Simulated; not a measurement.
**What do other settings change for glassy 66SiO2-6Al2O3-14Na2O-14Li2O (mol %) (109 atoms)?**

Density of this cell: 2.50 g/cm³. The cell holds 109 atoms: 23 Si, 4 Al, 10 Na, 10 Li and 62 O. Cell: a = 11.072 Å, b = 11.072 Å, c = 11.072 Å, α = 90.0°, β = 90.0°, γ = 90.0°. 109 atoms (23 Si, 4 Al, 10 Na, 10 Li, 62 O) placed at random at 2.41 g/cm³, melted at 4000 K for 10 ps at fixed volume with the Morse and Coulomb pair potential with partial charges (Pedone, Malavasi, Menziani, Cormack and Segre, J. Phys. Chem. B 110, 11780 (2006)). Quenched from 4000 K to 300 K at 50 K/ps and fixed volume, held 10 ps at zero pressure, then minimised at fixed cell.

Geometry: as built.

Reference run: Kohn-Sham DFT, PBE, PAW (set soft_2), plane waves, cutoff 420 eV, Γ point, fermi-dirac smearing of 0.05 eV.

* r.m.s. force component: 0.8748 eV/Å
* pressure: 6.16 GPa
* gap (highest filled to lowest empty level): 2.457 eV
* SCF cycles: 9
* time: 17 s on 4 threads of Intel Xeon Platinum 8488C (Sapphire Rapids), shared host

Variants, in no order:
A. functional revPBE
B. cutoff 500 eV
C. cutoff 200 eV
D. functional r2SCAN (500 eV)

**Question.** Rank the variants by how far their forces lie from the reference's, least first.

B, A, D, C.

```tsv
variant	Δ force, r.m.s. (meV/Å)	share of r.m.s. force (%)
B. cutoff 500 eV	0.453	0.0517
A. functional revPBE	41.8	4.78
D. functional r2SCAN (500 eV)	134	15.4
C. cutoff 200 eV	246	28.1
```

[Logs are printed without paths, hosts, clocks, repeated set-up lines and the standing remarks that a program may print on its own settings, such as how far it seeks lower states.]

[Hosts, paths, dates, database ids (printed as entryN), source tags and the programs' standing remarks are cut or masked in the printed files.]
